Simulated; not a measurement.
# Angle-resolved view of monolayer Ti5S8, part 2 of 3

How far below the vacuum do the levels of monolayer Ti5S8 lie, and where along the normal do they sit?

DFT, LDA, plane-wave PAW, default files, scalar-relativistic.

So far, work function, upper face (eV): step 3 (relaxing the atoms) 5.72.

**4. Bands by layer (continued)**

This run's widths, added to any smearing of the DOS itself: Gaussian 0.15 eV, Lorentzian 0.1 eV plus 0.03 an eV of depth. Intensity against binding energy, zero at the Fermi level; values in % of the maximum within 13 eV:

```
binding energy (eV)  21.2 eV  150 eV  900 eV  1486.7 eV  8047.8 eV
                 -1    0.986    1.09   0.651      0.431      0.185
                  0     26.7    35.7    11.3       6.06       1.41
                  1     20.8    21.4    11.7       7.00       1.65
                  2     72.0    66.3    45.9       28.6       7.40
                  3     98.8    99.0    58.9       36.0       9.11
                  4     84.4    79.6    52.0       32.0       7.90
                  5     63.0    57.7    42.0       27.0       8.74
                  6     44.5    39.5    30.8       20.1       7.12
                  7     11.6    10.2    9.02       6.29       3.03
                  8     1.54    1.74    1.86       1.50       1.07
                  9    0.731    1.24    1.79       1.62       1.42
                 10    0.450    1.51    2.79       2.69       2.59
                 11    0.311    3.44    7.31       7.28       7.26
                 12        -    35.6    78.7       79.0       79.6
                 13        -    38.1    86.4       86.7       87.1
                 14        -    19.2    47.5       48.2       49.5
                 15        -    6.10    16.3       16.7       17.6
                 16        -    1.38    3.32       3.35       3.45
                 17        -   0.671    1.50       1.50       1.52
```

Maxima picked by a test of local sharpness, so broad peaks and shoulders can be missing; peaks within 0.45 eV of a curve's cut are left out. Valence peaks, by row:

```
photon energy (eV)  binding energy (eV)  height (% of the maximum within 13 eV)  main shell  its share (%)
              21.2                 6.05                                   45.21        S 3p          80.63
              21.2                 4.15                                   89.76        S 3p          75.34
              21.2                 3.05                                     100        S 3p          70.64
              21.2                  0.2                                   44.03       Ti 3d          73.72
               150                12.25                                   46.01        S 3s          83.78
               150                 6.05                                   40.06        S 3p          64.51
               150                 4.15                                   84.96        S 3p          59.32
               150                 3.05                                     100        S 3p          53.36
               150                  0.2                                   58.33       Ti 3d          83.96
               900                12.25                                     100        S 3s          96.84
               900                  6.1                                   31.37        S 3p          77.74
               900                 4.15                                   55.09        S 3p          80.37
               900                 3.05                                   59.53        S 3p           77.2
               900                  2.6                                   56.13        S 3p          77.62
               900                  0.2                                   18.78       Ti 3d          51.86
              1487                12.25                                     100        S 3s          97.76
              1487                  6.1                                   20.57        S 3p           72.6
              1487                  4.8                                   29.06        S 3p          74.65
              1487                 4.15                                   33.89        S 3p          79.42
              1487                  3.1                                   36.36        S 3p          76.93
              1487                 2.55                                   35.45        S 3p          74.84
              1487                  0.2                                   10.07        S 3p          44.91
              8048                12.25                                     100        S 3s          98.16
              8048                  6.2                                   7.501        S 3s          38.16
              8048                 4.85                                   9.155        S 3s          43.96
              8048                 2.55                                   10.51        S 3s          55.48
```

From the Fermi level. Table of planar mean, electrostatic potential by z:

```
z (Å)  planar mean, electrostatic potential (eV)
  0.0                                       5.78
  0.5                                       5.80
  1.0                                       5.82
  1.5                                       5.83
  2.0                                       5.83
  2.5                                       5.83
  3.0                                       5.83
  3.5                                       5.83
  4.0                                       5.83
  4.5                                       5.83
  5.0                                       5.82
  5.5                                       5.78
  6.0                                       5.56
  6.5                                       4.50
  7.0                                     -0.614
  7.5                                      -6.58
  8.0                                      -7.31
  8.5                                      -7.28
  9.0                                      -10.1
  9.5                                      -8.37
 10.0                                      -7.54
 10.5                                      -8.89
 11.0                                      -7.71
 11.5                                      -4.22
 12.0                                      -2.99
 12.5                                      -3.32
 13.0                                      -7.53
 13.5                                      -7.82
 14.0                                      -6.36
 14.5                                      -9.78
 15.0                                      -9.19
 15.5                                      -7.01
 16.0                                      -7.45
 16.5                                      -4.44
 17.0                                       2.85
 17.5                                       5.16
 18.0                                       5.61
 18.5                                       5.70
 19.0                                       5.72
 19.5                                       5.73
 20.0                                       5.73
 20.5                                       5.73
 21.0                                       5.73
 21.5                                       5.73
 22.0                                       5.73
 22.5                                       5.73
 23.0                                       5.75
 23.5                                       5.77
```

The intensity has structure finer than the step of the table below, so its rows give means over 1 eV, whole bins alone (the curve runs from -17.1 to 1.38 eV). Peaks (eV: height): S K-beta -3.0: 100.0; S K-beta, E along x -4.1: 97.6; S K-beta, E along y -3.3: 98.4; S K-beta, E along z -2.6: 121; S L2,3 -12.3: 99.8.

Shapes are the site's partial DOS without matrix elements, which overweights lines from ligand s bands. The intensity by emission energy less the core level's binding energy, zero at the Fermi level; means over each step; values in % of the unpolarised maximum:

```
emission energy less the core level's binding energy (eV)  S K-beta  S K-beta, E along x  S K-beta, E along y  S K-beta, E along z  S L2,3  Ti L-alpha
                                                      -16     0.520                0.518                0.522                0.520    3.68       0.684
                                                      -15     0.860                0.872                0.865                0.844    17.3        2.13
                                                      -14      1.47                 1.46                 1.52                 1.42    50.6        7.62
                                                      -13      1.95                 1.88                 2.03                 1.95    88.2        13.0
                                                      -12      1.87                 1.76                 1.80                 2.05    71.8        10.8
                                                      -11      1.53                 1.51                 1.51                 1.58    9.32        2.32
                                                      -10      1.95                 1.97                 1.96                 1.92    2.54        1.17
                                                       -9      3.09                 3.18                 3.12                 2.96    1.30        1.29
                                                       -8      6.66                 7.20                 6.80                 5.98   0.872        2.42
                                                       -7      23.8                 25.7                 24.6                 21.1    1.53        12.0
                                                       -6      52.1                 50.6                 52.6                 53.2    2.84        30.9
                                                       -5      75.3                 75.8                 75.9                 74.0    3.68        53.4
                                                       -4      94.1                 96.5                 96.5                 89.3    3.51        81.0
                                                       -3      98.4                 92.4                 92.6                  110    4.74        92.6
                                                       -2      77.3                 75.4                 75.1                 81.4    3.65        57.6
                                                       -1      32.4                 32.5                 32.6                 31.9   0.910        46.3
                                                        0      13.2                 11.6                 11.7                 15.3   0.674        56.2
```

Window up to 1.6 eV. Shell moments, by row:

```
element  shell  occupied states an atom  centre of occupied part (eV)  rms width of occupied part (eV)  centre up to the window's top (eV)  rms width up to the window's top (eV)
      S     3s                    1.718                        -12.33                            2.553                              -12.19                                  2.888
      S     3p                    4.403                        -3.801                            1.768                              -3.477                                  2.088
     Ti     4s                   0.5691                           -10                            4.456                               -9.63                                  4.816
     Ti    4p*                   0.2482                        -4.401                            3.662                              -2.897                                  3.916
     Ti     3d                    2.988                        -3.785                            3.181                              -1.515                                  3.324
```

Shapes are the site's partial DOS without matrix elements, which overweights lines from ligand s bands. Emission peaks, by row:

```
               line  energy (eV)  height (%)
           S K-beta           -3         100
S K-beta, E along x         -4.1       97.56
S K-beta, E along x        -3.35       97.12
S K-beta, E along y         -4.1       97.39
S K-beta, E along y        -3.35       98.45
S K-beta, E along z        -2.65       121.1
             S L2,3       -12.35         100
             S L2,3        -2.55       5.742
         Ti L-alpha       -12.35       14.25
         Ti L-alpha         -4.1       81.83
         Ti L-alpha        -3.05         100
         Ti L-alpha        -0.25       86.41
```

The spectra weight each projected shell by its atomic cross section (Dirac–Hartree–Slater) and angular factor, for linear light with the analyser at 0° from the polarisation. Broadening, on top of any smearing of the DOS itself: a Gaussian of 0.15 eV and a Lorentzian of 0.1 eV plus 0.03 times the binding energy (full widths), Fermi edge at 300 K. Each atom is damped by exp[−depth/(λ cos θ)], θ = 0° from the normal, λ from the universal curve. Curves are cut 10 eV under the photon energy, above any shell that the free atom's threshold puts out of reach, or at the lower edge of the window: 11.2 eV at 21.2 eV, 17.1 eV at 150 eV, 17.1 eV at 900 eV, 17.1 eV at 1486.7 eV and 17.1 eV at 8047.8 eV. A star in tables and legends marks shells that hold the states left over by the projection (1.1 % of the filled ones), a stand-in for orbitals that the files don't project on. Dipole terms alone, which is rough above 3 keV; no background, satellites or final-state effects.

How the area divides among the shells (%):

```
shell  21.2 eV  150 eV  900 eV  1486.7 eV  8047.8 eV
 S 3s      0.0    18.9    50.6       63.3       88.0
 S 3p     72.8    44.5    39.6       29.8        5.9
Ti 4s      0.2     0.7     2.2        3.0        5.7
Ti 3d     26.9    35.8     7.2        3.7        0.2
```

Regions along c: top from 14.0 to 20.1 Å, middle from 9.8 to 14.0 Å, bottom from 3.6 to 9.8 Å.

States with weight above 0.08 nearest the zero at X of the zone, within the window kept, -7.3 to 1.9 eV (levels that the program groups as degenerate share a row):

```
E (eV)  weight, total  weight, top  weight, middle  weight, bottom
 -0.08           1.00         0.18            0.57            0.25
  0.16           1.00         0.10            0.46            0.44
  0.66           1.00         0.38            0.32            0.29
  0.78           1.00         0.52            0.24            0.25
  0.96           1.00         0.75            0.14            0.11
  1.00           1.00         0.48            0.22            0.30
  1.18           1.00         0.33            0.21            0.46
  1.27           1.00         0.26            0.17            0.57
  1.66           1.00         0.16            0.45            0.39
  1.67           1.00         0.13            0.67            0.21
```

States with weight above 0.08 nearest the zero at Γ of the zone, within the window kept, -7.3 to 1.9 eV (levels that the program groups as degenerate share a row):

```
E (eV)  weight, total  weight, top  weight, middle  weight, bottom
 -0.44           1.00         0.59            0.24            0.17
 -0.41           1.00         0.44            0.41            0.15
 -0.37           1.00         0.35            0.47            0.18
  0.08           1.00         0.09            0.29            0.62
  0.11           1.00         0.10            0.30            0.60
  0.25           1.00         0.32            0.33            0.35
  0.39           1.00         0.63            0.11            0.26
  0.41           1.00         0.77            0.10            0.12
  0.73           1.00         0.21            0.31            0.48
  0.93           1.00         0.35            0.37            0.28
```

States with weight above 0.08 nearest the zero at Y of the zone, within the window kept, -7.3 to 1.9 eV (levels that the program groups as degenerate share a row):

```
E (eV)  weight, total  weight, top  weight, middle  weight, bottom
 -0.93           1.00         0.09            0.50            0.41
 -0.03           1.00         0.69            0.16            0.15
  0.02           1.00         0.15            0.16            0.69
  0.06           1.00         0.64            0.16            0.20
  0.39           1.00         0.14            0.50            0.36
  0.82           1.00         0.24            0.34            0.42
  0.95           1.00         0.50            0.35            0.14
  1.08           1.00         0.21            0.48            0.31
  1.34           1.00         0.16            0.14            0.70
  1.39           1.00         0.24            0.23            0.53
```

States with weight above 0.08 nearest the zero at S of the zone, within the window kept, -7.3 to 1.9 eV (levels that the program groups as degenerate share a row):

```
E (eV)  weight, total  weight, top  weight, middle  weight, bottom
 -1.72           1.00         0.42            0.29            0.29
 -0.99           1.00         0.07            0.35            0.58
 -0.97           1.00         0.21            0.31            0.48
 -0.42           1.00         0.76            0.15            0.08
 -0.38           1.00         0.59            0.15            0.26
  1.08           1.00         0.06            0.62            0.32
  1.22           1.00         0.13            0.55            0.32
  1.66           1.00         0.05            0.22            0.73
  1.70           1.00         0.62            0.23            0.14
  1.72           1.00         0.56            0.03            0.41
```

The largest force component on a free atom is 0.142 eV/Å. The relaxation held a dispersion term that this run leaves out, so the two needn't agree; the term doesn't enter the levels. At the Fermi level the DOS is 7.05 states/eV a cell, and on the broadened curves Ti 3d holds 76 % of the total there.

Measured cost: 2.8 min on 2 threads of Arm Neoverse V1, shared host (SCF, states at listed k-points, fields at the nuclei and DOS, LDA, Ti5S8, 13 atoms, k-mesh 12×8×1, cutoff 420 eV).

[end of part 2 of 3]

[Logs are printed without paths, hosts, clocks, repeated set-up lines and the standing remarks that a program may print on its own settings, such as how far it seeks lower states.]

[Hosts, paths, dates, database ids (printed as entryN), source tags and the programs' standing remarks are cut or masked in the printed files.]

[Maps of the electrostatic potential energy from the program leave out the sawtooth potential of an applied field or a dipole correction, so their vacuum need not be flat; work functions include it.]
